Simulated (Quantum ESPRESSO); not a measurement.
# Bands by layer and vacuum level of bilayer H-MoTe2, part 2 of 4

Wanted: the bands by layer, the work function or ionisation potential, and valence spectra of bilayer H-MoTe2. Spin–orbit coupling is left out of the bands unless a step names it.

From the literature, measured:
- Band energy, valence band top at K minus valence band top at Gamma, bilayer: 0 eV (ARPES (45 eV synchrotron); exfoliated bilayer, measured at 30-40 K; K and Gamma tops degenerate only within experimental resolution; printed as 0 without uncertainty). “Direct Measurement of the Electronic Structure and band gap nature of atomic-layer-thick 2H-MoTe2”, 2020, arxiv:2001.05894.
- Band energy, P1 minus P2 PL peak separation (P1 tentatively interlayer exciton from upper conduction band CB2 at K; compared with splitting of two lowest conduction bands at K): 33.9 meV (photoluminescence, multi-Voigt fit; exfoliated bilayer on PDMS, no applied strain; 300 K; Tentative interlayer exciton assignment; separation of overlapping fitted exciton peaks, not a direct conduction-band splitting; P1 seen only at room temperature). “Strain Induced Indirect-to-Direct Bandgap Transition, Photoluminescence Enhancement, and Linewidth Reduction in Bilayer MoTe2”, 2022, arxiv:2209.11835.

Quantum ESPRESSO 7.5; DFT, PBEsol, plane waves, ultrasoft GBRV pseudopotentials, scalar-relativistic.

So far: The structure; Projected DOS and spectra.

**3. Relaxation**

System of this step: Te2Mo. The cell holds 6 atoms: 4 Te and 2 Mo. Cell: a = 3.518 Å, b = 3.518 Å, c = 25.592 Å, α = 90.0°, β = 90.0°, γ = 120.0°. It derives from Te2Mo. How the cell was made: sheets cut from a layered crystal; 2 sheets. Regions: L1, 1 atom (1 Te); L2, 1 atom (1 Mo); L3, 1 atom (1 Te); rest, 3 atoms (2 Te and 1 Mo). Vacuum lies along c.

The cut or typed positions aren't at rest, and spectra shift with geometry, so the relaxation comes first. A dispersion term is on, which sets the spacing of the sheets.

Contents of relax.in:

```
&control
  calculation = 'relax'
  prefix = 'pes'
  outdir = './tmp'
  pseudo_dir = './pp'
  tprnfor = .true.
  nstep = 45
  forc_conv_thr = 0.00117
/
&system
  ibrav = 0
  nat = 6
  ntyp = 2
  ecutwfc = 40.0
  ecutrho = 200.0
  occupations = 'smearing'
  nbnd = 34
  smearing = 'fd'
  degauss = 0.00147
  vdw_corr = 'dft-d3'
  dftd3_version = 4
/
&electrons
  conv_thr = 3.6e-08
  mixing_beta = 0.3
  electron_maxstep = 120
  mixing_mode = 'local-TF'
/
&ions
/
ATOMIC_SPECIES
Te 127.6000 te_pbesol_v1.uspp.F.UPF
Mo 95.9500 mo_pbesol_v1.uspp.F.UPF
CELL_PARAMETERS angstrom
 3.518200000 0.000000000 0.000000000
 -1.759100000 3.046850576 0.000000000
 0.000000000 0.000000000 25.591988800
ATOMIC_POSITIONS crystal
Te 0.333333333 0.666666667 0.706939540
Mo 0.666666667 0.333333333 0.636503655
Te 0.333333333 0.666666667 0.566067769
Te 0.666666667 0.333333333 0.433932231
Mo 0.333333333 0.666666667 0.363496345
Te 0.666666667 0.333333333 0.293060460
K_POINTS automatic
6 6 1 0 0 0
```

Run with:

```bash
$ OMP_NUM_THREADS=1 mpirun -n 4 pw.x -nk 4 -in relax.in > relax.out
```

The program printed:

```text
[banner, memory and clock lines left out]
Program PWSCF v.7.5 starts

          URL

     Message from routine setup:
     using ibrav=0 with symmetry is DISCOURAGED, use correct ibrav instead

     G-vector sticks info

     bravais-lattice index     =            0
     lattice parameter (alat)  =       6.6484  a.u.
     unit-cell volume          =    1851.2809 (a.u.)^3
     number of atoms/cell      =            6
     number of atomic types    =            2
     number of electrons       =        52.00
     number of Kohn-Sham states=           34
     kinetic-energy cutoff     =      40.0000  Ry
     charge density cutoff     =     200.0000  Ry
     scf convergence threshold =      3.6E-08
     mixing beta               =       0.3000
     number of iterations used =            8  local-TF  mixing
     energy convergence thresh.=      1.0E-04
     force convergence thresh. =      1.2E-03
     Exchange-correlation= SLA  PW   PSX  PSC
                           (   1   4  10   8   0   0   0)
     nstep                     =           45

     celldm(1)=   6.648434  celldm(2)=   0.000000  celldm(3)=   0.000000
     celldm(4)=   0.000000  celldm(5)=   0.000000  celldm(6)=   0.000000

     crystal axes: (cart. coord. in units of alat)
               a(1) = (   1.000000   0.000000   0.000000 )
               a(2) = (  -0.500000   0.866025   0.000000 )
               a(3) = (   0.000000   0.000000   7.274171 )

     reciprocal axes: (cart. coord. in units 2 pi/alat)
               b(1) = (  1.000000  0.577350 -0.000000 )
               b(2) = (  0.000000  1.154701  0.000000 )
               b(3) = (  0.000000 -0.000000  0.137473 )

     PseudoPot. # 1 for Te read from file:
     ./pp/te_pbesol_v1.uspp.F.UPF
     Pseudo is Ultrasoft + core correction, Zval =  6.0
     Generated by new atomic code, or converted to UPF format
     Using radial grid of  891 points,  5 beta functions with:
                l(1) =   0
                l(2) =   0
                l(3) =   1
                l(4) =   1
                l(5) =   2
     Q(r) pseudized with  6 coefficients,  rinner =    1.800   1.800   1.800
                                                       1.800   1.800

     PseudoPot. # 2 for Mo read from file:
     ./pp/mo_pbesol_v1.uspp.F.UPF
     Pseudo is Ultrasoft + core correction, Zval = 14.0
     Generated by new atomic code, or converted to UPF format
     Using radial grid of  889 points,  6 beta functions with:
                l(1) =   0
                l(2) =   0
                l(3) =   1
                l(4) =   1
                l(5) =   2
                l(6) =   2
     Q(r) pseudized with  6 coefficients,  rinner =    1.000   1.000   1.000
                                                       1.000   1.000

     atomic species   valence    mass     pseudopotential
     Te                6.00   127.60000     Te( 1.00)
     Mo               14.00    95.95000     Mo( 1.00)

     12 Sym. Ops., with inversion, found

   Cartesian axes

     site n.     atom                  positions (alat units)
         1        Te     tau(   1) = (  -0.0000000   0.5773503   5.1423992  )
         2        Mo     tau(   2) = (   0.5000000   0.2886751   4.6300365  )
         3        Te     tau(   3) = (  -0.0000000   0.5773503   4.1176738  )
         4        Te     tau(   4) = (   0.5000000   0.2886751   3.1564973  )
         5        Mo     tau(   5) = (  -0.0000000   0.5773503   2.6441346  )
         6        Te     tau(   6) = (   0.5000000   0.2886751   2.1317719  )

     DFT-D3 Dispersion Correction (3-body terms):
       Reference C6 values for interpolation:

         atom   Coordination number   C6
         Mo         0.000          1691.79
         Mo         1.942          1004.01
         Mo        11.056           674.22
         Te         0.000           851.07
         Te         0.981           850.20
         Te         1.964           837.16

       Values used:

         atom   Coordination number  R0_AB[au]  C6      C8
         Te         4.701            3.676    837.16  84978.05
         Mo         7.593            3.547    674.22  77634.20
         Te         4.907            3.676    837.16  84978.05
         Te         4.907            3.676    837.16  84978.05
         Mo         7.593            3.547    674.22  77634.20
         Te         4.701            3.676    837.16  84978.05

         Molecular C6 ( Ry / a.u.^6 ) =     28103.30

     number of k points=     7  Fermi-Dirac smearing, width (Ry)=  0.0015
                       cart. coord. in units 2pi/alat
        k(    1) = (   0.0000000   0.0000000   0.0000000), wk =   0.0555556
        k(    2) = (   0.0000000   0.1924501   0.0000000), wk =   0.3333333
        k(    3) = (   0.0000000   0.3849002   0.0000000), wk =   0.3333333
        k(    4) = (   0.0000000  -0.5773503   0.0000000), wk =   0.1666667
        k(    5) = (   0.1666667   0.2886751   0.0000000), wk =   0.3333333
        k(    6) = (   0.1666667   0.4811252   0.0000000), wk =   0.6666667
        k(    7) = (   0.3333333   0.5773503   0.0000000), wk =   0.1111111

     Dense  grid:    88075 G-vectors     FFT dimensions: (  30,  30, 225)

     Smooth grid:    63441 G-vectors     FFT dimensions: (  27,  27, 200)

     Initial potential from superposition of free atoms

     starting charge      51.9973, renormalised to      52.0000

     negative rho (up, down):  2.516E-03 0.000E+00
     Starting wfcs are   42 randomized atomic wfcs

     per-process dynamical memory:    78.9 Mb

     Self-consistent Calculation

     iteration #  1     ecut=    40.00 Ry     beta= 0.30
     Davidson diagonalization with overlap
     ethr =  1.00E-02,  avg # of iterations =  2.0

     negative rho (up, down):  1.310E-03 0.000E+00

     total energy              =    -384.73831126 Ry
     estimated scf accuracy    <       1.10590665 Ry

     iteration #  2     ecut=    40.00 Ry     beta= 0.30
     Davidson diagonalization with overlap
     ethr =  2.13E-03,  avg # of iterations =  1.0

     negative rho (up, down):  3.840E-04 0.000E+00

     total energy              =    -384.68896696 Ry
     estimated scf accuracy    <       0.43548780 Ry

     iteration #  3     ecut=    40.00 Ry     beta= 0.30
     Davidson diagonalization with overlap
     ethr =  8.37E-04,  avg # of iterations =  1.6

     negative rho (up, down):  1.113E-04 0.000E+00

     total energy              =    -384.70044823 Ry
     estimated scf accuracy    <       0.06714508 Ry

     iteration #  4     ecut=    40.00 Ry     beta= 0.30
     Davidson diagonalization with overlap
[...]
k = 0.3333 0.5774 0.0000 (  7899 PWs)   bands (ev):

[...]
7.1200   7.1200

     the Fermi energy is     3.8103 ev

!    total energy              =    -384.70502996 Ry
[...]
smearing contrib. (-TS)   =      -0.00000000 Ry
     internal energy E=F+TS    =    -384.70502996 Ry

     The total energy is F=E-TS. E is the sum of the following terms:
     one-electron contribution =   -2050.79447723 Ry
     hartree contribution      =    1033.42257829 Ry
     xc contribution           =     -96.13470365 Ry
     ewald contribution        =     728.98638679 Ry
     DFT-D3 Dispersion         =      -0.18481417 Ry

     convergence has been achieved in  11 iterations

[...]
Forces acting on atoms (cartesian axes, Ry/au):

[...]
atom    5 type  2   force =     0.00000000    0.00000000    0.01507681
     atom    6 type  1   force =    -0.00000000   -0.00000000   -0.01147951

     Total force =     0.027028     Total SCF correction =     0.000038
     Energy error            =      4.2E-04 Ry
     Gradient error          =      1.5E-02 Ry/Bohr

     number of scf cycles    =  11
     number of bfgs steps    =  10

     energy             old  =    -384.7046088711 Ry
     energy             new  =    -384.7050299649 Ry

     CASE: energy            _new < energy            _old

     new trust radius        =       0.0261587007 bohr
     new conv_thr            =       0.0000000015 Ry

ATOMIC_POSITIONS (crystal)
[...]
Mo               0.3333333330        0.6666666670        0.3701062290
Te               0.6666666670        0.3333333330        0.3007836777

     XML data file
     NEW-OLD atomic charge density approx. for the potential

[...]
per-process dynamical memory:   111.7 Mb

     Self-consistent Calculation

[...]
total energy              =    -384.70526180 Ry
[...]
total energy              =    -384.70526182 Ry
     estimated scf accuracy    <       0.00000006 Ry

     iteration #  8     ecut=    40.00 Ry     beta= 0.30
     Davidson diagonalization with overlap
     ethr =  1.24E-10,  avg # of iterations =  2.0

[...]
total energy              =    -384.70526182 Ry
     estimated scf accuracy    <       0.00000003 Ry

     iteration #  9     ecut=    40.00 Ry     beta= 0.30
     Davidson diagonalization with overlap
     ethr =  5.23E-11,  avg # of iterations =  2.0

     negative rho (up, down):  2.541E-03 0.000E+00

     total energy              =    -384.70526181 Ry
     estimated scf accuracy    <       0.00000002 Ry

     iteration # 10     ecut=    40.00 Ry     beta= 0.30
     Davidson diagonalization with overlap
     ethr =  3.84E-11,  avg # of iterations =  2.0

     negative rho (up, down):  2.546E-03 0.000E+00

     total energy              =    -384.70526181 Ry
     estimated scf accuracy    <          9.5E-09 Ry

     iteration # 11     ecut=    40.00 Ry     beta= 0.30
     Davidson diagonalization with overlap
     ethr =  1.83E-11,  avg # of iterations =  1.0

     negative rho (up, down):  2.562E-03 0.000E+00

     total energy              =    -384.70526180 Ry
     estimated scf accuracy    <          6.5E-09 Ry

     iteration # 12     ecut=    40.00 Ry     beta= 0.30
     Davidson diagonalization with overlap
     ethr =  1.25E-11,  avg # of iterations =  1.9

     negative rho (up, down):  2.569E-03 0.000E+00

     End of self-consistent calculation

          k = 0.0000 0.0000 0.0000 (  7969 PWs)   bands (ev):

[...]
6.6300   6.6300

          k = 0.0000 0.1925 0.0000 (  7935 PWs)   bands (ev):

[...]
6.4303   6.6469

          k = 0.0000 0.3849 0.0000 (  7884 PWs)   bands (ev):

[...]
6.5607   7.0117

          k = 0.0000-0.5774 0.0000 (  7918 PWs)   bands (ev):

[...]
6.6542   7.0913

          k = 0.1667 0.2887 0.0000 (  7885 PWs)   bands (ev):

[...]
6.4581   6.9752

          k = 0.1667 0.4811 0.0000 (  7908 PWs)   bands (ev):

   -57.5021 -57.5021 -31.6898 -31.6898 -31.6741 -31.6741 -31.6213 -31.6213
    -7.8440  -7.6544  -7.4412  -7.2893  -2.0837  -1.8734  -1.4164  -1.3808
    -0.5145  -0.1131   0.1780   0.4128   0.8017   1.0348   1.4772   1.7231
     2.6855   2.8425   4.3905   4.7090   4.8074   5.0264   5.1897   5.7883
     6.4579   7.1504

          k = 0.3333 0.5774 0.0000 (  7899 PWs)   bands (ev):

   -57.5008 -57.5008 -31.6748 -31.6748 -31.6705 -31.6705 -31.6569 -31.6569
    -7.3675  -7.3675  -7.1326  -7.1326  -1.7312  -1.5203  -1.5203  -1.5046
    -1.0046  -0.7233  -0.3493  -0.3493   0.3609   0.3609   1.3976   1.3976
     2.9508   3.1622   4.2173   4.2173   4.5202   5.2743   5.6332   5.6332
     7.1203   7.1203

     the Fermi energy is     3.8329 ev

!    total energy              =    -384.70526180 Ry
     estimated scf accuracy    <          1.1E-09 Ry
     smearing contrib. (-TS)   =      -0.00000000 Ry
     internal energy E=F+TS    =    -384.70526179 Ry

     The total energy is F=E-TS. E is the sum of the following terms:
     one-electron contribution =   -2060.36140578 Ry
     hartree contribution      =    1038.21237165 Ry
     xc contribution           =     -96.13560836 Ry
     ewald contribution        =     733.76454247 Ry
     DFT-D3 Dispersion         =      -0.18516177 Ry

     convergence has been achieved in  12 iterations

     negative rho (up, down):  2.569E-03 0.000E+00

     Forces acting on atoms (cartesian axes, Ry/au):

     atom    1 type  1   force =    -0.00000000   -0.00000000    0.00933863
     atom    2 type  2   force =    -0.00000000    0.00000000   -0.01157687
     atom    3 type  1   force =     0.00000000    0.00000000    0.00198752
     atom    4 type  1   force =     0.00000000    0.00000000   -0.00198752
     atom    5 type  2   force =     0.00000000    0.00000000    0.01157687
     atom    6 type  1   force =     0.00000000   -0.00000000   -0.00933863

     Total force =     0.021222     Total SCF correction =     0.000065
     Energy error            =      2.3E-04 Ry
     Gradient error          =      1.2E-02 Ry/Bohr

     number of scf cycles    =  12
     number of bfgs steps    =  11

     energy             old  =    -384.7050299649 Ry
     energy             new  =    -384.7052617959 Ry

     CASE: energy            _new < energy            _old

     new trust radius        =       0.0225043551 bohr
     new conv_thr            =       0.0000000008 Ry

ATOMIC_POSITIONS (crystal)
Te               0.3333333330        0.6666666670        0.6993988150
Mo               0.6666666670        0.3333333330        0.6294284382
Te               0.3333333330        0.6666666670        0.5592415757
Te               0.6666666670        0.3333333330        0.4407584243
Mo               0.3333333330        0.6666666670        0.3705715618
Te               0.6666666670        0.3333333330        0.3006011850

     XML data file
     NEW-OLD atomic charge density approx. for the potential

     negative rho (up, down):  2.556E-03 0.000E+00

     per-process dynamical memory:   111.7 Mb

     Self-consistent Calculation

     iteration #  1     ecut=    40.00 Ry     beta= 0.30
     Davidson diagonalization with overlap
     ethr =  1.00E-06,  avg # of iterations =  6.0

     negative rho (up, down):  2.542E-03 0.000E+00

     total energy              =    -384.70563148 Ry
     estimated scf accuracy    <       0.00028565 Ry

     iteration #  2     ecut=    40.00 Ry     beta= 0.30
     Davidson diagonalization with overlap
     ethr =  5.49E-07,  avg # of iterations =  1.0

     negative rho (up, down):  2.475E-03 0.000E+00

     total energy              =    -384.70559789 Ry
     estimated scf accuracy    <       0.00019894 Ry

     iteration #  3     ecut=    40.00 Ry     beta= 0.30
     Davidson diagonalization with overlap
     ethr =  3.83E-07,  avg # of iterations =  1.6

     negative rho (up, down):
```

The job ended after 3.6 min (4 MPI ranks of Intel Xeon Platinum 8488C (Sapphire Rapids), shared host; 14 min of CPU time).

The steps of the relaxation:

```csv
step,energy less that of the first step (eV),largest force (eV/Å)
1,0.0000,0.1181
2,-0.0007,0.0904
3,-0.0015,0.0767
4,-0.0026,0.1075
5,-0.0043,0.1421
6,-0.0068,0.1823
7,-0.0104,0.2306
8,-0.0155,0.2865
9,-0.0224,0.3470
10,-0.0302,0.3974
11,-0.0360,0.3876
12,-0.0391,0.2977
13,-0.0439,0.0331
14,-0.0440,0.0186
```

The atoms that moved most (Å):

```csv
atom,dx,dy,dz,length
Te1,0.000,0.000,-0.187,0.187
Te6,0.000,0.000,0.187,0.187
Mo5,0.000,0.000,0.177,0.177
Mo2,0.000,0.000,-0.177,0.177
Te3,0.000,0.000,-0.171,0.171
Te4,0.000,0.000,0.171,0.171
```

The relaxed structure:

```xyz
6
Lattice="3.5182 0.0000 0.0000 -1.7591 3.0468 0.0000 0.0000 0.0000 25.5920" Properties=species:S:1:pos:R:3
Te    0.0000    2.0312   17.9045
Mo    1.7591    1.0156   16.1120
Te    0.0000    2.0312   14.3157
Te    1.7591    1.0156   11.2763
Mo    0.0000    2.0312    9.4800
Te    1.7591    1.0156    7.6875
```

A gap read on the k-mesh alone can miss the band edges.

Numbers from this step:

* free energy: -5234.1866 eV
* Fermi energy: 3.869 eV
* gap on the k-mesh: 0.5887 eV

The relaxation ends 7.3 meV an atom lower, with a largest force of 0.019 eV/Å.

(Part 2 of 4 ends here.)

[Logs are printed without paths, hosts, clocks, repeated set-up lines and the standing remarks that a program may print on its own settings, such as how far it seeks lower states.]

[Hosts, paths, dates, database ids (printed as entryN), source tags and the programs' standing remarks are cut or masked in the printed files.]

[Maps of the electrostatic potential energy from the unnamed code leave out the sawtooth potential of an applied field or a dipole correction, so their vacuum need not be flat; work functions include it.]
